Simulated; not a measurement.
Records of electronic-structure calculations. Some values are withheld and marked by numbers in brackets.

```xyz
4
Lattice="4.175 0.000 0.000 -2.087 3.615 0.000 0.000 0.000 6.716" Properties=species:S:1:pos:R:3 pbc="T T T" subject="Lattice dynamics of MgSe (P6_3mc)" method="DFT LDA, scalar-relativistic, plane waves, norm-conserving pseudopotentials" program="unnamed code" settings_of_one_run="cutoff 1170.09 eV, 6×6×4 k-mesh, fixed occupations" cost="3 runs, 32 min in all on 4 threads of Arm Neoverse N1, shared host (the runs of this entry)" notes="The program’s warnings: field response mesh resolution. With the field response the log warns that the k mesh is coarse for the force constants too, so the frequencies may not be converged. These are harmonic frequencies at zero temperature: anharmonic shifts, linewidths and thermal expansion are left out." space_group_after_relaxation_within_0p01_a="P6_3mc" volume_per_atom="25.3 Å³" gap_on_the_k_mesh="2.53 eV" highest_optical_mode_at_the_zone_centre_no_lo_to_term="[1]" top_of_the_zone_centre_spectrum_with_the_field="342 cm⁻¹" lowest_optical_zone_centre_mode="54.2 cm⁻¹" mean_high_frequency_dielectric_constant="4.80" mean_static_dielectric_constant="7.23" largest_born_charge_third_of_the_trace="1.89 e" imaginary_modes_at_gamma_the_only_wavevector_solved="none"
Mg    2.087    1.205    3.343
Mg    0.000    2.410    6.701
Se    2.087    1.205    5.892
Se    0.000    2.410    2.534
```

Fill in the bracketed values.

[1] highest optical mode at the zone centre (no LO-TO term) (MgSe (P6_3mc)): 297 cm⁻¹. Without the field, the optical modes at Γ span 54 to 297 cm⁻¹.

[Logs are printed without paths, hosts, clocks, repeated set-up lines and the standing remarks that a program may print on its own settings, such as how far it seeks lower states.]

[Hosts, paths, dates, database ids (printed as entryN), source tags and the programs' standing remarks are cut or masked in the printed files.]
